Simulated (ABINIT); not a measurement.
**A GW chain in ABINIT: HgS (P3_221)**

Wanted: ground state, empty states, screening and self-energy for HgS (P3_221).

Program: ABINIT 10.8.3. Level of theory: PBE and many-body steps on it, plane waves. Results are calculated unless marked as measured.

### 1. Set-up

It takes space group P3_221 (No. 154, trigonal). The conventional cell has a = 4.431 Å, b = 4.431 Å, c = 9.746 Å, α = 90.00°, β = 90.00°, γ = 120.00°. Nearest to Hg lie 2 S at 2.39 Å. Nearest to S lie 2 Hg at 2.39 Å. Farther neighbours and most contacts between anions are not listed.

The cell and positions are those that the Materials Project relaxed with its own functionals (PBE, PBE+U or r2SCAN), kept fixed.

### 2. Ground state

This step: ABINIT 10.8.3; DFT, PBE with spin-orbit coupling, plane waves, norm-conserving pseudopotentials.

The ground-state density comes first.

Contents of run.abi:

```
acell 3*1.0 Angstrom
rprim 
  4.430708136521 0.000000000020 0.000000000000
  -2.215354068278 3.837105802972 0.000000000000
  0.000000000000 0.000000000000 9.745591000000
ntypat 2
znucl 80 16
natom 6
typat 1 1 1 2 2 2
xred 
  0.241550000000 0.000000000000 0.666666666667
  0.758450000000 0.758450000000 -0.000000000000
  0.000000000000 0.241550000000 0.333333333333
  0.543488000000 0.000000000000 0.166666666667
  0.456512000000 0.456512000000 0.500000000000
  0.000000000000 0.543488000000 0.833333333333
pp_dirpath "pseudos"
pseudos "Hg.upf, S.upf"
ecut 29
nspinor 2
ngkpt 3 3 2
nshiftk 1
shiftk 0 0 0
kptopt 1
chksymbreak 0
nband 92
occopt 1
tolvrs 1e-08
nstep 60
prtwf 0
optforces 0
optstress 0
indata_prefix "in"
outdata_prefix "out"
tmpdata_prefix "tmp"
```

Launch:

```bash
$ OMP_NUM_THREADS=1 mpirun -n 4 abinit run.abi > log
```

Numbers of over 12 decimals in the logs are rounded to 6 here.

What it wrote:

```text
.Version 10.8.3 of ABINIT. v10.8.2 released Aug 2026.

 Symmetries : space group P3_2 2 1 (#154); Bravais hP (primitive hexag.)
================================================================================
 Values of the parameters that define the memory need of the present run
     intxc =       0    ionmov =       0      iscf =       7    lmnmax =      22
     lnmax =      22     mgfft =      90  mpssoang =       7    mqgrid =    4465
     natom =       6  nloc_mem =       1    nspden =       1   nspinor =       2
    nsppol =       1      nsym =       6    n1xccc =    2501    ntypat =       2
    occopt =       1   xclevel =       2
-    mband =          92        mffmem =           1         mkmem =           2
       mpw =        8400          nfft =      182250          nkpt =           6
================================================================================
  Rough estimation (10% accuracy) of disk space for files :
================================================================================

--------------------------------------------------------------------------------
------------- Echo of variables that govern the present computation ------------
--------------------------------------------------------------------------------
 -outvars: echo values of preprocessed input variables --------
            acell      1.8897261259E+00  1.8897261259E+00  1.8897261259E+00 Bohr

      chksymbreak           0
             ecut      2.90000000E+01 Hartree
-          fftalg         312

              ixc     -101130
              kpt      0.00000000E+00  0.00000000E+00  0.00000000E+00
                       3.33333333E-01  0.00000000E+00  0.00000000E+00
                       3.33333333E-01  3.33333333E-01  0.00000000E+00
                       0.00000000E+00  0.00000000E+00  5.00000000E-01
                       3.33333333E-01  0.00000000E+00  5.00000000E-01
                       3.33333333E-01  3.33333333E-01  5.00000000E-01
         kptrlatt        3    0    0      0    3    0      0    0    2
          kptrlen      2.51184748E+01
P           mkmem           2
            natom           6
            nband          92
            ngfft          45      45      90
             nkpt           6
          nspinor           2
            nstep          60
             nsym           6
           ntypat           2
              occ      1.000000  1.000000  1.000000  1.000000  1.000000  1.000000
                       1.000000  1.000000  1.000000  1.000000  1.000000  1.000000
                       1.000000  1.000000  1.000000  1.000000  1.000000  1.000000
                       1.000000  1.000000  1.000000  1.000000  1.000000  1.000000
                       1.000000  1.000000  1.000000  1.000000  1.000000  1.000000
                       1.000000  1.000000  1.000000  1.000000  1.000000  1.000000
                       1.000000  1.000000  1.000000  1.000000  1.000000  1.000000
                       1.000000  1.000000  1.000000  1.000000  1.000000  1.000000
                       1.000000  1.000000  1.000000  1.000000  1.000000  1.000000
   [... 5 further rows ...]
                       0.000000  0.000000  0.000000  0.000000  0.000000  0.000000
                       0.000000  0.000000
        optforces           0
        optstress           0
            prtwf           0
            rprim      4.4307081365E+00  2.0000000000E-11  0.0000000000E+00
                      -2.2153540683E+00  3.8371058030E+00  0.0000000000E+00
                       0.0000000000E+00  0.0000000000E+00  9.7455910000E+00
          spgroup         154

           tolvrs      1.00000000E-08

             xred      2.4155000000E-01  1.2023965829E-28  6.6666666667E-01
                       7.5845000000E-01  7.5845000000E-01  0.0000000000E+00
                      -4.5289917310E-18  2.4155000000E-01  3.3333333333E-01
                       5.4348800000E-01  1.2024017187E-28  1.6666666667E-01
[...]
znucl       80.00000   16.00000

================================================================================

 chkinp: Checking input parameters for consistency.

================================================================================
== DATASET  1 ==================================================================
-   mpi_nproc: 4, omp_nthreads: 1 (-1 if OMP is not activated)

--- !DatasetInfo
iteration_state: {dtset: 1, }
dimensions: {natom: 6, nkpt: 6, mband: 92, nsppol: 1, nspinor: 2, nspden: 1, mpw: 8400, }
cutoff_energies: {ecut:  29.0, pawecutdg:  -1.0, }
electrons: {nelect:   7.80000000E+01, charge:   0.00000000E+00, occopt:   1.00000000E+00, tsmear:   1.00000000E-02, }

 Real(R)+Recip(G) space primitive vectors, cartesian coordinates (Bohr,Bohr^-1):
 R(1)=  8.3728249  0.0000000  0.0000000  G(1)=  0.1194340  0.0689553  0.0000000
 R(2)= -4.1864125  7.2510791  0.0000000  G(2)=  0.0000000  0.1379105  0.0000000
 R(3)=  0.0000000  0.0000000 18.4164979  G(3)=  0.0000000  0.0000000  0.0542991
 Unit cell volume ucvol=  1.1181027E+03 bohr^3
 Angles (23,13,12)=  9.00000000E+01  9.00000000E+01  1.20000000E+02 degrees

 getcut: wavevector=  0.0000  0.0000  0.0000  ngfft=  45  45  90
         ecut(hartree)=     29.000   => boxcut(ratio)=   2.01591

--- Pseudopotential description ------------------------------------------------
[...]
spin-orbit psp
        nprojso     3     3     0
  pspatm : epsatm=    9.02154350
         --- l  ekb(1:nproj) -->
[...]
1    3.228904    0.888476    0.000329
[...]
spin-orbit 1    0.096764   -0.027776    0.009511
  spin-orbit 2    0.001615    0.000361   -0.000189
 pspatm: atomic psp has been read  and splines computed

   9.24364410E+03                                ecore*ucvol(ha*bohr**3)
--------------------------------------------------------------------------------

_setup2: Arith. and geom. avg. npw (full set) are    8337.944    8337.909

================================================================================

--- !BeginCycle
iteration_state: {dtset: 1, }
solver: {iscf: 7, nstep: 60, nline: 4, wfoptalg: 0, }
tolerances: {tolvrs: 1.00E-08, }

     iter   Etot(hartree)      deltaE(h)  residm     vres2
 ETOT  1  -532.42987605621    -5.324E+02 1.217E-01 1.301E+03
 ETOT  2  -533.55942934937    -1.130E+00 5.110E-03 8.265E+02
 ETOT  3  -533.72286127202    -1.634E-01 3.365E-03 1.153E+01
 ETOT  4  -533.72448328716    -1.622E-03 9.920E-04 2.010E+00
 ETOT  5  -533.72481328326    -3.300E-04 1.117E-03 1.219E-01
 ETOT  6  -533.72483975062    -2.647E-05 4.370E-04 2.423E-03
 ETOT  7  -533.72483985070    -1.001E-07 4.254E-04 3.516E-04
 ETOT  8  -533.72483990301    -5.231E-08 2.592E-04 1.180E-06
 ETOT  9  -533.72483990314    -1.306E-10 2.312E-04 1.338E-07
 ETOT 10  -533.72483990317    -2.103E-11 1.246E-04 3.692E-09

 At SCF step   10       vres2   =  3.69E-09 < tolvrs=  1.00E-08 =>converged.

--- !ResultsGS
iteration_state: {dtset: 1, }
comment   : Summary of ground state results
lattice_vectors:
- [  8.3728249,   0.0000000,   0.0000000, ]
- [ -4.1864125,   7.2510791,   0.0000000, ]
- [  0.0000000,   0.0000000,  18.4164979, ]
lattice_lengths: [   8.37282,    8.37282,   18.41650, ]
lattice_angles: [ 90.000,  90.000, 120.000, ] # degrees, (23, 13, 12)
lattice_volume:   1.1181027E+03
convergence: {deltae: -2.103E-11, res2:  3.692E-09, residm:  1.246E-04, diffor:  0.000E+00, }
etotal    :  -5.33724840E+02
entropy   :   0.00000000E+00
fermie    :   1.34035158E-01
cartesian_stress_tensor: null
pressure_GPa: null
xred      :
- [  2.4155E-01,   1.2024E-28,   6.6667E-01, Hg]
- [  7.5845E-01,   7.5845E-01,   0.0000E+00, Hg]
- [ -4.5290E-18,   2.4155E-01,   3.3333E-01, Hg]
- [  5.4349E-01,   1.2024E-28,   1.6667E-01,  S]
- [  4.5651E-01,   4.5651E-01,   5.0000E-01,  S]
- [ -4.5290E-18,   5.4349E-01,   8.3333E-01,  S]
cartesian_forces: null
force_length_stats: {min: null, max: null, mean: null, }

 Integrated electronic density in atomic spheres:
 ------------------------------------------------
 Atom  Sphere_radius  Integrated_density
[...]
================================================================================

 ----iterations are completed or convergence reached----

 Mean square residual over all n,k,spin=   55.850E-08; max=  12.458E-05
 reduced coordinates (array xred) for    6 atoms
[...]
0.758450000000      0.758450000000      0.000000000000
      -0.000000000000      0.241550000000      0.333333333333
       0.543488000000      0.000000000000      0.166666666667
       0.456512000000      0.456512000000      0.500000000000
      -0.000000000000      0.543488000000      0.833333333333
 rms dE/dt=  0.0000E+00; max dE/dt=  0.0000E+00; dE/dt below (all hartree)
    1       0.000000000000      0.000000000000      0.000000000000
    2       0.000000000000      0.000000000000      0.000000000000
    3       0.000000000000      0.000000000000      0.000000000000
    4       0.000000000000      0.000000000000      0.000000000000
    5       0.000000000000      0.000000000000      0.000000000000
    6       0.000000000000      0.000000000000      0.000000000000

 cartesian coordinates (angstrom) at end:
    1      1.070238     4.83e-12     6.497061
    2      1.680235     2.910253     0.000000
    3     -0.535119     0.926853     3.248530
    4      2.408037     1.087e-11     1.624265
    5      1.011336     1.751685     4.872795
    6     -1.204018     2.085421     8.121326
 length scales=  1.889726125908  1.889726125908  1.889726125908 bohr
              =  1.000000000000  1.000000000000  1.000000000000 angstroms
 prteigrs : about to open file out_EIG
 Fermi (or HOMO) energy (hartree) =   0.13404   Average Vxc (hartree)=  -0.34065
 Eigenvalues (hartree) for nkpt=   6  k points:
 kpt#   1, nband= 92, wtk=  0.05556, kpt=  0.0000  0.0000  0.0000 (reduced coord)
  -4.05011   -4.05011   -4.05011   -4.05011   -4.05011   -4.05011   -2.65312   -2.65312
  -2.65312   -2.65312   -2.65312   -2.65312   -1.98390   -1.98390   -1.98388   -1.98388
  -1.98384   -1.98384   -1.97907   -1.97907   -1.97906   -1.97906   -1.97905   -1.97905
  -0.33093   -0.33093   -0.30012   -0.30012   -0.29994   -0.29994   -0.14075   -0.14075
  -0.13826   -0.13826   -0.12521   -0.12521   -0.11948   -0.11948   -0.11691   -0.11691
  -0.11639   -0.11639   -0.08989   -0.08989   -0.08535   -0.08535   -0.06406   -0.06406
  -0.06277   -0.06277   -0.06030   -0.06030   -0.05820   -0.05820   -0.04782   -0.04782
  -0.04610   -0.04610   -0.04404   -0.04404    0.00232    0.00232    0.00310    0.00310
   0.07260    0.07260    0.07388    0.07388    0.08756    0.08756    0.08771    0.08771
   0.12949    0.12949    0.13318    0.13318    0.13357    0.13357    0.19608    0.19608
   0.25758    0.25758    0.25886    0.25886    0.29857    0.29857    0.30351    0.30351
   0.33294    0.33294    0.36849    0.36896
 prteigrs : prtvol=0 or 1, do not print more k-points.

--- !EnergyTerms
iteration_state     : {dtset: 1, }
comment             : Components of total free energy in Hartree
kinetic             :  1.54428154200334E+02
hartree             :  1.63324772005895E+02
xc                  : -9.24140417747027E+01
Ewald energy        : -2.88702031799302E+02
psp_core            :  8.26725846418508E+00
local_psp           : -5.00849810970947E+02
non_local_psp       :  2.22208599713722E+01
total_energy        : -5.33724839903166E+02
total_energy_eV     : -1.45233927676794E+04
band_energy         : -6.72563103654699E+01

== END DATASET(S) ==============================================================
================================================================================

 -outvars: echo values of variables after computation  --------
           etotal     -5.3372483990E+02
            nband          92
             nkpt           6
          spgroup         154
 [... the other variables as echoed above ...]

 Calculation completed.
```

Wall time 3.2 min (4 MPI ranks of AMD EPYC 9R45, shared host); peak memory 0.65 GiB.

Numbers from this step:

```yaml
total_energy: -14523.3928 eV
gap: 1.688 eV
k_of_the_valence_top: 0, 0, 0.5
k_of_the_conduction_bottom: 0, 0, 0
least_direct_gap: 1.701 eV
```

The gap is indirect, with the least direct gap 0.013 eV higher.

(Part 1 of 3 ends here.)

[Paths, hosts, dates, memory and timing lines, banners, echoed tables and standing remarks are left out of the program output.]

[Logs are printed without paths, hosts, clocks, repeated set-up lines and the standing remarks that a program may print on its own settings, such as how far it seeks lower states.]

[Runs of the session that timed out or met a known fault of the program may be left out.]

[Hosts, paths, dates, database ids (printed as entryN), source tags and the programs' standing remarks are cut or masked in the printed files.]

[G0W0 gaps are taken among the corrected bands and points alone; a level outside them can change the order at an edge.]

[Where the unnamed code stands beside ABINIT at settings called matched, ABINIT's density can come from a denser mesh and the files from another edition; pairs whose starting gaps differed by over 0.03 eV were left out, so agreement reads better than it is.]
